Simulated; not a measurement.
# Cl_S (+1) in a 54-atom cell of ZnS (F-43m)

One charge state (+1) of a substitutional impurity in ZnS (F-43m), run in a cell of 54 host atoms with 1 S taken out and 1 Cl put in.

Program: an electronic-structure code. Level of theory: plane-wave PAW DFT, r2SCAN; relaxation and single points of a defect supercell at fixed charge in a uniform background. Results are calculated unless marked as measured.

### Step 1. Set-up

The cell holds 54 atoms: 27 Zn, 26 S and 1 Cl. Cell: a = 11.435 Å, b = 11.435 Å, c = 11.435 Å, α = 60.0°, β = 60.0°, γ = 60.0°. It derives from ZnS (space group F-43m). Nearest the centre at fractional (0.250, 0.583, 0.583): Cl10 at 0.00 Å, Zn35 at 2.33 Å, Zn17 at 2.33 Å, Zn29 at 2.33 Å, Zn33 at 2.33 Å, S16 at 3.81 Å, S12 at 3.81 Å, S52 at 3.81 Å. The cell carries charge +1.

Coordinates:

```xyz
54
Lattice="0.0000 8.0855 8.0855 8.0855 0.0000 8.0855 8.0855 8.0855 0.0000" Properties=species:S:1:pos:R:3 pbc="T T T"
Zn    0.0000    0.0000    0.0000
S     4.0427    4.0427    4.0427
Zn    2.6952    2.6952    0.0000
S     6.7379    6.7379    4.0427
Zn    5.3903    5.3903    0.0000
S     9.4331    9.4331    4.0427
Zn    2.6952    0.0000    2.6952
S     6.7379    4.0427    6.7379
Zn    5.3903    2.6952    2.6952
Cl    9.4331    6.7379    6.7379
Zn    8.0855    5.3903    2.6952
S    12.1282    9.4331    6.7379
Zn    5.3903    0.0000    5.3903
S     9.4331    4.0427    9.4331
Zn    8.0855    2.6952    5.3903
S    12.1282    6.7379    9.4331
Zn   10.7806    5.3903    5.3903
S    14.8234    9.4331    9.4331
Zn    0.0000    2.6952    2.6952
S     4.0427    6.7379    6.7379
Zn    2.6952    5.3903    2.6952
S     6.7379    9.4331    6.7379
Zn    5.3903    8.0855    2.6952
S     9.4331   12.1282    6.7379
Zn    2.6952    2.6952    5.3903
S     6.7379    6.7379    9.4331
Zn    5.3903    5.3903    5.3903
S     9.4331    9.4331    9.4331
Zn    8.0855    8.0855    5.3903
S    12.1282   12.1282    9.4331
Zn    5.3903    2.6952    8.0855
S     9.4331    6.7379   12.1282
Zn    8.0855    5.3903    8.0855
S    12.1282    9.4331   12.1282
Zn   10.7806    8.0855    8.0855
S    14.8234   12.1282   12.1282
Zn    0.0000    5.3903    5.3903
S     4.0427    9.4331    9.4331
Zn    2.6952    8.0855    5.3903
S     6.7379   12.1282    9.4331
Zn    5.3903   10.7806    5.3903
S     9.4331   14.8234    9.4331
Zn    2.6952    5.3903    8.0855
S     6.7379    9.4331   12.1282
Zn    5.3903    8.0855    8.0855
S     9.4331   12.1282   12.1282
Zn    8.0855   10.7806    8.0855
S    12.1282   14.8234   12.1282
Zn    5.3903    5.3903   10.7806
S     9.4331    9.4331   14.8234
Zn    8.0855    8.0855   10.7806
S    12.1282   12.1282   14.8234
Zn   10.7806   10.7806   10.7806
S    14.8234   14.8234   14.8234
```

The host's dielectric constants go in as inputs: 6.09 for the electrons alone, 9.21 with the ions, computed on the host (DFPT, PBEsol, on the r2SCAN cell), and a cell off the functional's own equilibrium shifts the ionic part.

The cell's shortest repeat is 11.4 Å.

### Step 2. Relaxing the atoms, r2SCAN

Random displacements of about 0.05 Å break the site symmetry at the start, so that the relaxation can reach a distorted minimum if there is one. Forces are taken at one point at (¼, ¼, ¼). The cell holds 1 electron fewer than the neutral one, with a uniform background that keeps it neutral on the whole.

The input, qp1.relax/input.yaml:

```yaml
crystal:
  lattice:
    - [0.0, 2.69516123, 2.69516123]
    - [2.69516123, 0.0, 2.69516123]
    - [2.69516123, 2.69516123, 0.0]
  atoms:
    - { symbol: Zn, position: [0.0, 0.0, 0.0] }
    - { symbol: S, position: [0.75, 0.75, 0.75] }
  supercell: [3, 3, 3]
  defects: [{ substitution: { at: 9, symbol: Cl } }]
total_charge: 1
basis:
  ecutwfc: 500
  xc_grid: 2
hamiltonian:
  xc: r2scan
  pseudopotentials: { kind: paw, paw: { folder: soft_1 } }
kpoints:
  mp_grid: { grid: [1, 1, 1], shift: [0.25, 0.25, 0.25] }
scf:
  occupations: { method: fixed }
  max_iter: 100
output:
  forces: true
  charged_corrections: { epsilon: 6.09, static_epsilon: 9.21 }
relax:
  f_tol: 0.02
  max_steps: 80
  random_displacement: { amplitude: 0.05, seed: 7728 }
checkpoint:
  write: "../qp1.relax.run"
  compress: false
  write_wavefunctions: true
  write_every: 100000
```

Started as:

```sh
> dft run input.yaml --threads 4 --pin off --max-ram 15073MiB --backend cpu --events-out ev --progress --plain --runs-dir out
```

Numbers of over 12 decimals in the logs are rounded to 6 here.

What it wrote:

```text
[... repeated set-up lines and file paths are left out, and long positions are rounded to six places ...]
Engine: dft, aarch64-unknown-linux-gnu
Pseudopotentials: kind: paw
Pseudopotential: Zn, paw, valence charge 12, recommended cutoff 500 eV (meta_gga), soft_1/Zn.paw
Pseudopotential: S, paw, valence charge 6, recommended cutoff 500 eV (meta_gga), soft_1/S.paw
Pseudopotential: Cl, paw, valence charge 7, recommended cutoff 500 eV (meta_gga), soft_1/Cl.paw
Functional definition: r2SCAN
  parameter k0 = 0.174
  parameter k1 = 0.065
  parameter a1 = 4.9479
  exchange = r2scan_x(k0 = k0, k1 = k1, a1 = a1)
  correlation = r2scan_c
Crystal: 54 atoms, lattice volume = 1057.178 Å³
Basis set: ecut = 500 eV, 26813 PW (Γ), exchange–correlation on 180×180×180 points (8 copies of the dense FFT grid, shifted against one another)
Bands: 297, of which v1, the nominal top of the filled ones, is band 243 counted from 1 (242 counted from 0)
Symmetry: 1 space group operations
k-points: 1
Non-local potential: Zn, projectors of the file, l = 0: 2, l = 1: 2, l = 2: 3, l = 3: 1
Non-local potential: S, projectors of the file, l = 0: 2, l = 1: 2, l = 2: 1
Non-local potential: Cl, projectors of the file, l = 0: 2, l = 1: 2, l = 2: 1
PAW form: soft (Blöchl's): semilocal exchange-correlation on the pseudo side does not see the compensation charge
PAW frozen core: Zn, regenerated for the run's functional (the file was generated under x = pbe(κ = 0.804, μ = 0.219515), c = pbe(β = 0.066725))
PAW frozen core: S, regenerated for the run's functional (the file was generated under x = pbe(κ = 0.804, μ = 0.219515), c = pbe(β = 0.066725))
PAW frozen core: Cl, regenerated for the run's functional (the file was generated under x = pbe(κ = 0.804, μ = 0.219515), c = pbe(β = 0.066725))
PAW one-centre angular grid: Zn, 590 points (default); XC on 160 Gauss nodes
PAW one-centre angular grid: S, 302 points (default); XC on 160 Gauss nodes
PAW one-centre angular grid: Cl, 302 points (default); XC on 160 Gauss nodes
Initial density: superposition of atomic densities (chi_scale 0.1, normalization cell, long waves kept (reshape's long-wave potential 0.22 eV rms))
Initial wavefunctions: pseudopotential atomic-orbital guess
Functional: x = r2scan, c = r2scan; τ floored in thin density (d = 2e-4 eV/Å³)
SCF iter   1: F=—  HF=-114491.351259 eV  |F-HF|=—  |Δ(HF+E_count)|=         —  Δρ=6.49e-2  dr2=3.42e1  dr2_τ=5.23e-1  ethr=3.10e-3  ⟨swp⟩=5.0  Hψ=1089  notcnv=0  defer=47
preconditioner: auto → Resta (q_TF=auto, 2.397 Å⁻¹)  ε∞=5.3  [insulator: Δε(μ)=3.196 eV  Ē_g=12.151 eV  n_scr=258 (ndim 8)  ℏωp=25.2 eV  f_vac=0.000  ε∞_Penn≈5.3]
SCF iter   2: F=—  HF=-114484.990595 eV  |F-HF|=—  |Δ(HF+E_count)|=    6.36e0  Δρ=1.94e-2  dr2=6.12e0  dr2_τ=9.33e-2  ethr=3.10e-3  ⟨swp⟩=3.0  Hψ=575  notcnv=0  defer=50
SCF iter   3: F=—  HF=-114484.295517 eV  |F-HF|=—  |Δ(HF+E_count)|=   6.95e-1  Δρ=1.45e-2  dr2=2.18e0  dr2_τ=2.02e-2  ethr=1.26e-3  ⟨swp⟩=3.0  Hψ=548  notcnv=0  defer=51
SCF iter   4: F=—  HF=-114483.962310 eV  |F-HF|=—  |Δ(HF+E_count)|=   3.33e-1  Δρ=5.34e-3  dr2=2.57e-1  dr2_τ=3.89e-3  ethr=4.49e-4  ⟨swp⟩=4.0  Hψ=468  notcnv=0  defer=52
SCF iter   5: F=—  HF=-114483.983745 eV  |F-HF|=—  |Δ(HF+E_count)|=   2.14e-2  Δρ=1.13e-3  dr2=1.67e-2  dr2_τ=2.19e-3  ethr=5.28e-5  ⟨swp⟩=4.0  Hψ=574  notcnv=0  defer=52
SCF iter   6: F=—  HF=-114483.984495 eV  |F-HF|=—  |Δ(HF+E_count)|=   7.50e-4  Δρ=6.50e-4  dr2=2.98e-3  dr2_τ=3.76e-5  ethr=3.43e-6  ⟨swp⟩=4.0  Hψ=494  notcnv=0  defer=52
SCF iter   7: F=—  HF=-114483.986861 eV  |F-HF|=—  |Δ(HF+E_count)|=   2.37e-3  Δρ=5.73e-4  dr2=1.93e-3  dr2_τ=1.89e-5  ethr=6.14e-7  ⟨swp⟩=2.0  Hψ=542  notcnv=0  defer=52
SCF iter   8: F=—  HF=-114483.985984 eV  |F-HF|=—  |Δ(HF+E_count)|=   8.77e-4  Δρ=1.08e-4  dr2=7.82e-5  dr2_τ=2.13e-6  ethr=3.98e-7  ⟨swp⟩=2.0  Hψ=490  notcnv=0  defer=52
SCF iter   9: F=-114483.986059 eV  HF=-114483.986057 eV  |F-HF|=1.34e-6  |Δ(HF+E_count)|=   7.38e-5  Δρ=3.24e-5  dr2=8.29e-6  dr2_τ=2.41e-7  ethr=2.06e-9  ⟨swp⟩=4.0  Hψ=1413  notcnv=0
SCF 1 converged in 9 iterations: F = -114483.986059 eV  dr2 = 8.29e-6
  greatest PAW one-centre occupation: 0.985 electrons in one spin orbital (limit 2), on the Zn atom at site 32 (counted from 0), in its partial waves of l = 2
relax step   1: F+E_penalty+E_count = -114483.98605866 eV  Δ(F+E_penalty+E_count) = +0.000e0 eV  max|allowed force component| = 1.294e0 eV/Å  Δτ_max = 0.0000 Å  (9 SCF iters, dr2 threshold 1.00e-5 eV, accepted)
[... the SCF cycles and remarks between the steps are left out from here to the last step ...]
relax step   2: F+E_penalty+E_count = -114484.86893893 eV  Δ(F+E_penalty+E_count) = -8.829e-1 eV  max|allowed force component| = 6.969e-1 eV/Å  Δτ_max = 0.1041 Å  (6 SCF iters, dr2 threshold 1.00e-4 eV, accepted)
relax step   3: F+E_penalty+E_count = -114485.24329361 eV  Δ(F+E_penalty+E_count) = -3.744e-1 eV  max|allowed force component| = 7.890e-2 eV/Å  Δτ_max = 0.1476 Å  (7 SCF iters, dr2 threshold 3.04e-5 eV, accepted)
relax step   4: F+E_penalty+E_count = -114485.24604139 eV  Δ(F+E_penalty+E_count) = -2.748e-3 eV  max|allowed force component| = 5.122e-2 eV/Å  Δτ_max = 0.0466 Å  (7 SCF iters, accepted)
SCF iter   1: F=—  HF=-114485.243409 eV  |F-HF|=—  |Δ(HF+E_count)|=         —  Δρ=4.58e-4  dr2=1.73e-3  dr2_τ=6.14e-3  ethr=4.00e-6  ⟨swp⟩=6.0  Hψ=739  notcnv=0  defer=52
SCF iter   2: F=—  HF=-114485.247010 eV  |F-HF|=—  |Δ(HF+E_count)|=   3.60e-3  Δρ=2.26e-4  dr2=3.32e-4  dr2_τ=9.66e-6  ethr=3.56e-7  ⟨swp⟩=2.0  Hψ=569  notcnv=0  defer=52
SCF iter   3: F=—  HF=-114485.247005 eV  |F-HF|=—  |Δ(HF+E_count)|=   5.48e-6  Δρ=7.25e-5  dr2=4.71e-5  dr2_τ=1.41e-6  ethr=6.84e-8  ⟨swp⟩=2.0  Hψ=487  notcnv=0  defer=52
SCF iter   4: F=—  HF=-114485.247677 eV  |F-HF|=—  |Δ(HF+E_count)|=   6.72e-4  Δρ=4.36e-5  dr2=1.45e-5  dr2_τ=1.56e-7  ethr=9.69e-9  ⟨swp⟩=2.0  Hψ=490  notcnv=0  defer=50
SCF iter   5: F=—  HF=-114485.247672 eV  |F-HF|=—  |Δ(HF+E_count)|=   4.62e-6  Δρ=1.09e-5  dr2=2.85e-6  dr2_τ=3.94e-8  ethr=2.99e-9  ⟨swp⟩=2.0  Hψ=462  notcnv=0  defer=50
SCF iter   6: F=—  HF=-114485.247672 eV  |F-HF|=—  |Δ(HF+E_count)|=   8.00e-8  Δρ=3.45e-6  dr2=1.75e-7  dr2_τ=2.90e-9  ethr=5.85e-10  ⟨swp⟩=2.0  Hψ=490  notcnv=0  defer=50
SCF iter   7: F=-114485.247672 eV  HF=-114485.247672 eV  |F-HF|=4.13e-9  |Δ(HF+E_count)|=   5.37e-8  Δρ=1.08e-6  dr2=1.29e-8  dr2_τ=3.17e-10  ethr=2.06e-11  ⟨swp⟩=4.0  Hψ=1030  notcnv=0
SCF 5 converged in 7 iterations: F = -114485.247672 eV  dr2 = 1.29e-8
relax step   5: F+E_penalty+E_count = -114485.24767195 eV  Δ(F+E_penalty+E_count) = -1.631e-3 eV  max|allowed force component| = 9.340e-3 eV/Å  Δτ_max = 0.0192 Å  (7 SCF iters, accepted)
NSCF: frozen V_eff on 1 k-points
the band table was solved once a step of the walk had ended and its energy, with any forces and stress, was formed, with the checks that follow a solve (1338 applications of the Hamiltonian). They found nothing against the state; [...]
iter 1 solved again at ethr=2.63e-12 eV; its pass at ethr=3.10e-3 eV (dr2=1.28e-8 eV) is discarded
SCF iter   1: F=—  HF=-114485.247672 eV  |F-HF|=—  |Δ(HF+E_count)|=         —  Δρ=1.08e-6  dr2=1.29e-8  dr2_τ=3.18e-10  ethr=2.63e-12  ⟨swp⟩=2.0  Hψ=1056  notcnv=0
SCF iter   2: F=-114485.247672 eV  HF=-114485.247672 eV  |F-HF|=8.73e-11  |Δ(HF+E_count)|=  3.35e-10  Δρ=5.59e-7  dr2=4.91e-9  dr2_τ=5.05e-11  ethr=2.63e-12  ⟨swp⟩=3.0  Hψ=760  notcnv=0
SCF 6 converged in 2 iterations: F = -114485.247672 eV  dr2 = 4.91e-9
NSCF: frozen V_eff on 1 k-points
the band table was solved once a step of the walk had ended and its energy, with any forces and stress, was formed, with the checks that follow a solve (918 applications of the Hamiltonian). They found nothing against the state; [...]
SCF converged after 2 iterations
Free energy (F): -114485.247672 eV
Harris-Foulkes:  -114485.247672 eV  (|F-HF|=8.73e-11)
Internal energy: -114485.247672 eV  (E = F + TS)
E sigma→0 (E₀):  -114485.247672 eV
Fermi energy:    5.528770 eV
--- Per-component energies (eV) ---
  E_band       = -52.212652
  E_kinetic    = 6845.256629
  E_local      = -61422.220474  (includes V_loc(G=0)·N_el)
  E_nonlocal   = 23236.470806
  E_hartree    = 23484.577547
  E_xc         = -4168.560302
  E_vxc        = -3820.030133  (∫ρ·V_xc dr)
  E_paw        = -68451.185000  (= ΣΔE_a)
  E_vpaw       = -12046.208769  (= ΣTr[D̂ρ^β])
  E_aug_tail   = 0.001904  (compensation charges beyond the density's cutoff)
  E_vtau       = 185.364142  (kinetic-family band-sum trace: ∫τ·v_τ [+ j·A + Jᵃ·Aᵃ] dr)
  E_ewald      = -34001.667786
  E_core_change = -7.920997  (= ΣΔE_core)
  E_smearing   = -0.000000  (= −TS)
  E_closure    = 0.000000  (closes the sum)
  E_deformation_potential = 11.904379  (in the stress; not in F)
  Σ components = -114485.247672   (vs F -114485.247672, Δ=0.00e0)
--- Forces (eV/Å), atoms counted from 1 ---
  atom   1  Zn    -0.00068510    -0.00026288     0.00047354
  atom   2  S      0.00059239    -0.00065061     0.00277108
  [... 7 atoms left out ...]
  atom  10  Cl    -0.00369913     0.00446174     0.00624013
  [... 1 atom left out ...]
  atom  12  S      0.00360245    -0.00048235    -0.00182121
  [... 3 atoms left out ...]
  atom  16  S      0.00355923    -0.00141595    -0.00076243
  atom  17  Zn     0.00116828    -0.00421983    -0.00664575
  [... 10 atoms left out ...]
  atom  28  S      0.00284214    -0.00730212    -0.00565020
  atom  29  Zn    -0.00393733     0.00057745     0.00319100
  [... 3 atoms left out ...]
  atom  33  Zn    -0.00277112     0.00481270     0.00050282
  [... 1 atom left out ...]
  atom  35  Zn    -0.00932833    -0.00116347    -0.00063428
  [... 12 atoms left out ...]
  atom  48  S     -0.00150035    -0.00472108     0.00198454
  [... 3 atoms left out ...]
  atom  52  S     -0.00079950     0.00080172    -0.00231320
  [... 2 atoms left out ...]
  max |Σ_I F_I| component: 7.31e-4 eV/Å
--- Charged-cell corrections in eV (Makov–Payne, q = +1.000 e, ε = 9.210) ---
  F (periodic)     = -114485.247672  (uncorrected; the corrections below are reported, never added to it)
  E_corr1          = +0.221642  (monopole, q²α_M/2εL)
  F Makov-Payne    = -114485.026030  (F + E_corr1; no measured alignment; for a localised charge, not one spread in a band: unchecked)
  no potential alignment in this run, which stands beside a crystal: run the host's input off dft write-host-input, and read the two finished runs by dft place-levels (neither reads a slab, a wire or a sheet, whose cell leaves a vacuum)
--- Band table (eV) ---
  k-point 0: bands = ["-10.6476", "-8.0333", "-7.6692", "-7.5029", [... 289 left out ...] "12.6822", "12.9241", "12.9254", "12.9301"]
--- Relaxed structure (5 steps of the walk, 5 accepted, 0 SCFs on fresh bases) ---
  F+E_penalty+E_count = -114485.24767195 eV   max|allowed force component| = 9.340e-3 eV/Å
  atoms:
    - { symbol: Zn, position: [0.000266, -0.000419, -0.000341] }
    - { symbol: S, position: [0.250072, 0.249913, 0.249993] }
    [... 7 atoms left out ...]
    - { symbol: Cl, position: [0.250835, 0.583830, 0.583933] }
    [... 1 atom left out ...]
    - { symbol: S, position: [0.249527, 0.582276, 0.918071] }
    [... 3 atoms left out ...]
    - { symbol: S, position: [0.249553, 0.918017, 0.582353] }
    - { symbol: Zn, position: [-0.024587, 0.674656, 0.674614] }
    [... 10 atoms left out ...]
    - { symbol: S, position: [0.585286, 0.582326, 0.582385] }
    - { symbol: Zn, position: [0.341917, 0.307669, 0.674876] }
    [... 3 atoms left out ...]
    - { symbol: Zn, position: [0.341943, 0.674839, 0.307584] }
    [... 1 atom left out ...]
    - { symbol: Zn, position: [0.341036, 0.673917, 0.673983] }
    [... 12 atoms left out ...]
    - { symbol: S, position: [0.917546, 0.582341, 0.918157] }
    [... 3 atoms left out ...]
    - { symbol: S, position: [0.917567, 0.918153, 0.582357] }
    [... 2 atoms left out ...]
```

Elapsed: 2.9 min, on 4 threads of Arm Neoverse V1, shared host; peak memory 2.9 GiB.

The steps of the relaxation:

| step | energy less that of the first step (eV) | largest force component (eV/Å) |
| --- | --- | --- |
| 1 | 0.0000 | 1.2941 |
| 2 | -0.8829 | 0.6969 |
| 3 | -1.2572 | 0.0789 |
| 4 | -1.2600 | 0.0512 |
| 5 | -1.2616 | 0.0093 |

The atoms that moved most (Å, from the sites as typed, ahead of the random displacement, the mean shift of all atoms taken out):

```csv
atom,dx,dy,dz,length
Zn33,-0.138,-0.139,0.135,0.238
Zn29,-0.137,0.135,-0.139,0.237
Zn17,0.133,-0.135,-0.135,0.232
Zn35,0.122,0.121,0.120,0.209
Zn3,-0.007,-0.026,-0.007,0.028
Zn7,-0.006,-0.008,-0.026,0.028
Zn15,0.001,-0.027,0.000,0.027
Zn45,-0.025,-0.008,-0.007,0.027
```

The largest force component ends at 0.0093 eV/Å, within the tolerance of 0.02 eV/Å. The energy fell by 1.26 eV, counted from the randomly displaced start.

Neighbours of Cl10 at the end:

| atom | distance (Å) |
| --- | --- |
| Zn35 | 2.524 |
| Zn17 | 2.572 |
| Zn29 | 2.578 |
| Zn33 | 2.580 |
| S12 | 3.804 |
| S16 | 3.805 |
| S28 | 3.807 |
| S48 | 3.816 |
| S52 | 3.817 |
| S6 | 3.818 |
| S14 | 3.819 |
| S22 | 3.821 |
| S26 | 3.821 |
| S46 | 3.831 |
| S4 | 3.833 |
| S8 | 3.834 |

[end of part 1 of 2]

[Logs are printed without paths, hosts, clocks, repeated set-up lines and the standing remarks that a program may print on its own settings, such as how far it seeks lower states.]

[Hosts, paths, dates, database ids (printed as entryN), source tags and the programs' standing remarks are cut or masked in the printed files.]

[A defect's name tells the site on which it was built; relaxed atoms can leave that site.]

[For some hosts the program warned that the k-mesh of the response run may be too coarse for force constants and the static dielectric constant; such warnings are not shown here.]
